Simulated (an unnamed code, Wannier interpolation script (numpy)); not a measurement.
# HfCo: cost and accuracy of the Hall conductivities, part 2 of 3

Cheaper and tighter settings are run for HfCo. Which results move, and what do they cost?

unnamed code; PBE, plane waves, spinors with spin–orbit coupling; Wannier interpolation.

So far. Step 5 (Self-consistent run, the unnamed code): The run ends ferromagnetic, in the typed pattern. Step 5 (Self-consistent run, the unnamed code): Against the run before, the free energy moves by -399 meV an atom.

## 7. Berry-phase sums

Level of this step: Wannier interpolation of PBE plane-wave DFT on spinors with spin-orbit coupling, norm-conserving fully relativistic potentials; rigid bands, intrinsic parts; majority spin along the axis (Wannier interpolation script (numpy)).

The script again builds its own model from the overlaps and sums it.

File berry.in:

```
seed = w
model = projections
fermi_energy = 17.14191
temperature = 200
threads = 2
electrons = 13
moments = 0.000 -0.000 -0.048  0.000 -0.000 0.860
meshes = 16 16 16  36 36 36  56 56 56
reduce_mesh = true
outer_window = 8.71 55.46
frozen_window = 8.71 20.14
subspace_iterations = 15
spread_steps = 150
start = atomic
broadening = 0.05
plane = -0.0 -0.5 -0.5  0 1 0  0 0 1
plane_points = 61
node_window = 0.2
node_mesh = 14
tight_binding_limit = true
bands_file = bands.tsv
path = 0 0 0  0 0.5 0  0.5 0.5 0  0 0 0  0.5 0.5 0.5  0 0.5 0
check_window = 1.5
```

Command:

```bash
$ python berry.py berry.in
```

Numbers of over 12 decimals in the logs are rounded to 6 here.

What it wrote:

```text
Wannier interpolation of Berry-phase quantities

 bands 86, functions 36, k-points 64 (4 4 4), neighbours 6
 states in the outer window: 60 to 68; frozen: 16 to 22
 subspace: Omega_I = 29.6528 A^2 after 15 iterations; least singular value of the projections 4.45e-02; spread descent 30 steps; share on the trial orbitals 0.9888
 total spread 47.7687 A^2
   n      centre (A)                     spread (A^2)
   1    1.5820    1.5820    1.5820     1.6910
   2    1.5820    1.5820    1.5820     1.6897
   3    1.5820    1.5820    1.5820     2.2570
   4    1.5820    1.5820    1.5820     2.2581
   5    1.5820    1.5820    1.5820     2.2575
   6    1.5820    1.5820    1.5820     2.2586
[...]
sums are averaged over 16 operations of the point group (8 with time reversal)
 Fermi level of the model for 13 electrons at 200 K: 17.0994 eV (-42 meV from the typed one)

 bands on the path within 1.5 eV of the Fermi level: miss against the run's own, r.m.s. 16.8 meV, largest 99 meV (988 levels)
 model ready after 8 s

 anomalous Hall conductivity at the Fermi level (S/cm)
   mesh            T = 0: yz          zx          xy    |  T: yz          zx          xy       seconds   points summed
   16   16   16          0.0         0.0       778.8  |         0.0         0.0       588.1       4.9      4096
   36   36   36          0.0         0.0       545.9  |         0.0         0.0       478.6       5.9      4800
   56   56   56          0.0         0.0      1296.6  |         0.0         0.0       360.3      21.7     18432
 mesh 16 16 16: spin Hall z:xy x:yz y:zx     587.3     619.1     387.1; orbital    2740.1    2945.5    3250.4; Nernst   0.000   0.000  -1.229
 mesh 36 36 36: spin Hall z:xy x:yz y:zx     454.8     665.8     592.7; orbital    2468.8    2722.2    3203.2; Nernst   0.000   0.000  -3.283
 mesh 56 56 56: spin Hall z:xy x:yz y:zx     482.2     556.2     475.1; orbital    2815.6    3025.7    3088.0; Nernst   0.000   0.000  -0.977
 without the off-diagonal position elements, mesh 36 36 36, at T:         0.0         0.0       486.7
 largest part removed by the averaging on the shifted mesh 16 16 16 (noise of model and mesh): ahc 88, shc 99, ohc 210

 at the Fermi level, T = 200 K: states below 13.000, density of states 1.557 /eV a cell
 anomalous Nernst conductivity yz zx xy (A/(m K)):     0.000     0.000    -0.977
 plasma energies xx yy zz (eV):    4.497    4.497    4.519
 spin moment of the model (muB):    0.000    0.000    0.849
 orbital moment about the atoms (muB):   0.0000   0.0000   0.0738
 spin Hall conductivity ((hbar/e) S/cm); rows current, columns field
   x         0.0        0.0        0.0
             0.0        0.0      556.2
             0.0     -475.1        0.0
   y         0.0        0.0     -556.2
             0.0        0.0        0.0
           475.1        0.0        0.0
   z         0.0      482.2        0.0
          -482.2        0.0        0.0
             0.0        0.0        0.0
 orbital (atom-centred) Hall conductivity ((hbar/e) S/cm); rows current, columns field
   x         0.0        0.0        0.0
             0.0        0.0     3025.7
             0.0    -3088.0        0.0
   y         0.0        0.0    -3025.7
             0.0        0.0        0.0
          3088.0        0.0        0.0
   z         0.0     2815.6        0.0
         -2815.6        0.0        0.0
             0.0        0.0        0.0
[...]
curvature map on 61 x 61 points: largest |Omega| x y z (A^2)        0.0      106.3      114.4

 touching points of neighbouring bands within 0.2 eV: 40 found (7 s; the search isn't exhaustive)
    k (fractional)              lower band  E-EF (eV)  Chern number
  -0.4892  -0.4892  -0.5000       15      -0.086 line or unresolved
   0.4892   0.4892   0.5000       15      -0.086 line or unresolved
   0.3111   0.3111   0.3015       13       0.028 line or unresolved
  -0.1336   0.0135   0.5000       14      -0.030 line or unresolved
   0.0135  -0.1336   0.5000       14      -0.030 line or unresolved
  -0.5000   0.0000  -0.1341       14      -0.031 line or unresolved
   0.0000  -0.5000  -0.1341       14      -0.031 line or unresolved
   0.4517   0.1492   0.0000       14       0.100 line or unresolved
   0.1492   0.4518   0.0000       14       0.099 line or unresolved
  -0.1420  -0.4613   0.0000       14       0.043 line or unresolved
  -0.4613  -0.1420   0.0000       14       0.043 line or unresolved
  -0.5000  -0.3786   0.1697       14       0.044 line or unresolved
  -0.3786   0.5000   0.1697       14       0.044 line or unresolved
   0.2734   0.2377   0.5000       14       0.068 line or unresolved
   0.2377   0.2734  -0.5000       14       0.068 line or unresolved
   0.5000   0.1759   0.3684       14       0.046 line or unresolved
   0.1759   0.5000   0.3684       14       0.046 line or unresolved
   0.1097   0.1007  -0.5000       14       0.100 line or unresolved
   0.0000  -0.5000   0.1341       14      -0.031 line or unresolved
  -0.5000   0.0000   0.1341       14      -0.031 line or unresolved
   0.0482   0.1312   0.5000       14       0.017 line or unresolved
   0.1312   0.0482   0.5000       14       0.017 line or unresolved
   0.4917  -0.4139   0.0000       12      -0.012 line or unresolved
  -0.4139   0.4917   0.0000       12      -0.012 line or unresolved
  -0.4892   0.4892   0.5000       15      -0.086 line or unresolved
   0.4892  -0.4892   0.5000       15      -0.086 line or unresolved
   0.4997  -0.0742  -0.5000       12      -0.011 line or unresolved
  -0.0742   0.4997  -0.5000       12      -0.011 line or unresolved
   0.1546  -0.4961  -0.5000       14      -0.037 line or unresolved
  -0.4961   0.1546  -0.5000       14      -0.037 line or unresolved
   0.0738   0.4991   0.5000       12      -0.009 line or unresolved
   0.4991   0.0738  -0.5000       12      -0.009 line or unresolved
   0.2426  -0.2676   0.5000       14       0.069 line or unresolved
  -0.2676   0.2426   0.5000       14       0.069 line or unresolved
   0.5000   0.1759  -0.3684       14       0.046 line or unresolved
   0.1759   0.5000  -0.3684       14       0.046 line or unresolved
   0.4971  -0.1572  -0.5000       14      -0.060 line or unresolved
  -0.1572   0.4971  -0.5000       14      -0.060 line or unresolved
  -0.1759   0.5000  -0.3684       14       0.046 line or unresolved
   0.5000  -0.1759  -0.3684       14       0.046 line or unresolved

 done after 54 s
```

Elapsed: 55 s, on 2 threads of Arm Neoverse V2, shared host; peak memory 0.34 GiB.

Counting electrons on the dense mesh moves the Fermi energy by -42 meV from the typed one; the mesh and smearing of the self-consistent run and the miss of the model all enter. All sums of the script use the moved value.

The model follows the run's bands within 1.5 eV of the Fermi energy to 17 meV r.m.s. and 99 meV at worst, inside the 50 and 400 meV that were set as limits.

On the meshes from coarse to fine the Hall conductivity along the spin axis at 200 K reads 588, 479 and 360 S/cm. The last step changes it by about 33 %, so the sum is not converged.

On the meshes from coarse to fine the spin Hall component z:xy at 200 K reads 587, 455 and 482 (hbar/e) S/cm. The last step changes it by about 6 %.

## 8. SCF on spinors, the unnamed code

The chain is run anew with the cutoff, the self-consistent mesh, the Wannier mesh and the top of the frozen window raised together, so their effects aren't told apart.

Starting order: parallel moments, majority spin along (0.00, 0.00, 1.00).

File input.yaml:

```yaml
crystal:
  lattice:
    - [3.164, 0.0, 0.0]
    - [0.0, 3.164, 0.0]
    - [0.0, 0.0, 3.164]
  atoms:
    - { symbol: Hf, position: [0.5, 0.5, 0.5] }
    - { symbol: Co, position: [0.0, 0.0, 0.0], spin: 2.0, spin_axis: [0.0, 0.0, 1.0] }
kpoints:
  mp_grid: { grid: [8, 8, 8] }
  band_path:
    path:
      - [0.0, 0.0, 0.0]
      - [0.0, 0.5, 0.0]
      - [0.5, 0.5, 0.0]
      - [0.0, 0.0, 0.0]
      - [0.5, 0.5, 0.5]
      - [0.0, 0.5, 0.0]
    npoints: 15
scf:
  occupations: { method: fermi_dirac, width: 0.05 }
  n_extra_bands: 25
  max_iter: 120
hamiltonian:
  xc: pbe
  pseudopotentials: { kind: nc_fr }
magnetization:
  noncollinear: true
  spin_orbit: true
basis:
  ecutwfc: 1310.0
output:
  write_bands: true
  eigenvalues: true
checkpoint:
  write: ck
```

Command:

```bash
$ dft run input.yaml --threads 2 --pin off --max-ram 5120MiB --backend cpu --events-out ev --progress --plain --runs-dir out
```

What it wrote:

```text
[...]
Crystal: 2 atoms, lattice volume = 31.674 Å³
Basis set: ecut = 1310 eV, 3407 PW (Γ)
Bands: 54, of which v1, the nominal top of the filled ones, is band 29 counted from 1 (28 counted from 0)
Symmetry: 8 space group operations + 8 with time reversal
[...]
k-points: 75 of 512 (time reversal used)
Projection manifold: j_resolved (fully-relativistic pseudo-atomic orbitals)
[...]
k-point 0: bands = [... 25 lower, 15.8032, 15.8515, 15.8934, 17.7464, 17.7474, 18.4871, 18.4881, 22.1857, ... 21 higher]
  k-point 1: bands = [... 25 lower, 15.7843, 15.8804, 15.8981, 17.6136, 17.7884, 18.2945, 18.5372, 21.0949, ... 21 higher]
  k-point 2: bands = [... 25 lower, 15.7485, 15.8621, 16.0153, 17.2452, 17.5739, 17.7426, 18.4129, 19.7162, ... 21 higher]
  k-point 74: bands = [... 25 lower, 15.0886, 15.1870, 15.2305, 15.3766, 15.3968, 17.0992, 17.0995, 21.6103, ... 21 higher]
[key lines of the parts left out:]
SCF converged after 18 iterations
Magnetization: |M| = 0.9176 μB,  M = (-0.0000, -0.0000, +0.9176) μB
Free energy (F): -5703.024177 eV
Fermi energy:    17.058731 eV
```

It took 2.5 min on 2 threads; peak memory 1.1 GiB; 4.9 min of CPU time.

Numbers from this step:

| Item | Value |
| --- | --- |
| Fermi energy | 17.06 eV |
| magnetization | 0.9176 μB |

The run ends ferromagnetic, in the typed pattern.

Against the run before, the free energy moves by -64 meV an atom.

## 9. Wannier functions

The Wannier step is made anew for this run.

Trial orbitals: Hf 6s, Hf 6p, Hf 5d, Co 4s, Co 4p and Co 3d (36 spinor functions). The windows are counted from the Fermi energy of the run before: outer to 39.5 eV above it, frozen to 4.0 eV.

input.yaml, the sections that differ from step 8:

```yaml
kpoints:
  mp_grid: { grid: [8, 8, 8] }
checkpoint:
  read: ck
  post_process_only: true
output:
  wannier:
    kmesh: [5, 5, 5]
    projections:
      - { species: Hf, l: s, shell: 6 }
      - { species: Hf, l: p, shell: 6 }
      - { species: Hf, l: d, shell: 5 }
      - { species: Co, l: s, shell: 4 }
      - { species: Co, l: p, shell: 4 }
      - { species: Co, l: d, shell: 3 }
    seedname: w
    disentanglement:
      window: [8.7, 56.51]
      frozen_window: [8.7, 21.06]
      conv_tol: 1.0e-07
      mix: 1.0
    minimise: true
    conv_tol: 1.0e-05
    max_iter: 1500
    write_tb: true
    ahc: { kmesh: [15, 15, 15], sigma_tolerance_s_per_cm: 10.0 }
# crystal, scf, hamiltonian, magnetization, basis: as in step 8
```

What it wrote:

```text
Hf: the file doesn't list 6p, so it is added from the neutral free atom
Co: the file doesn't list 4p, so it is added from the neutral free atom
[...]
Crystal: 2 atoms, lattice volume = 31.674 Å³
Basis set: ecut = 1310 eV, 3407 PW (Γ)
Bands: 54, of which v1, the nominal top of the filled ones, is band 29 counted from 1 (28 counted from 0)
Symmetry: 8 space group operations + 8 with time reversal
[...]
k-point 0: bands = [... 25 lower, 15.8032, 15.8515, 15.8934, 17.7464, 17.7474, 18.4871, 18.4881, 22.1857, ... 21 higher]
  k-point 1: bands = [... 25 lower, 15.7843, 15.8804, 15.8981, 17.6136, 17.7884, 18.2945, 18.5372, 21.0949, ... 21 higher]
  k-point 2: bands = [... 25 lower, 15.7485, 15.8621, 16.0153, 17.2452, 17.5739, 17.7426, 18.4129, 19.7162, ... 21 higher]
  k-point 74: bands = [... 25 lower, 15.0886, 15.1870, 15.2305, 15.3766, 15.3968, 17.0992, 17.0995, 21.6103, ... 21 higher]
[...]
[key lines of the parts left out:]
Magnetization: |M| = 0.9176 μB,  M = (+0.0000, +0.0000, +0.9176) μB
Free energy (F): -5703.024177 eV
Fermi energy:    17.058731 eV
```

Run time: 3.4 min. Hardware: 2 threads; peak memory 1.5 GiB.

Numbers from this step:

| Quantity | Value |
| --- | --- |
| gauge-invariant spread | 30.42 Å² |
| total spread | 37.41 Å² |
| line searches of the spread | 40 |
| subspace iterations | 61 |
| mean miss of frozen states between mesh points | 0.003092 eV |

The run warns that some states missed the solver's threshold; the test on the path below shows whether that reached the model.

(Continued in part 3 of 3.)

[Logs and program files are shortened in this print: banners, set-up blocks, solver, clock and traceback lines can be left out without a mark of their own.]

[Logs are printed without paths, hosts, clocks, repeated set-up lines and the standing remarks that a program may print on its own settings, such as how far it seeks lower states.]

[Hosts, paths, dates, database ids (printed as entryN), source tags and the programs' standing remarks are cut or masked in the printed files.]

[Where a cell is said to come from a database of computed structures, the database is the Materials Project.]

[Lattice constants of own cells that a recipe calls measured were typed without a cited source.]
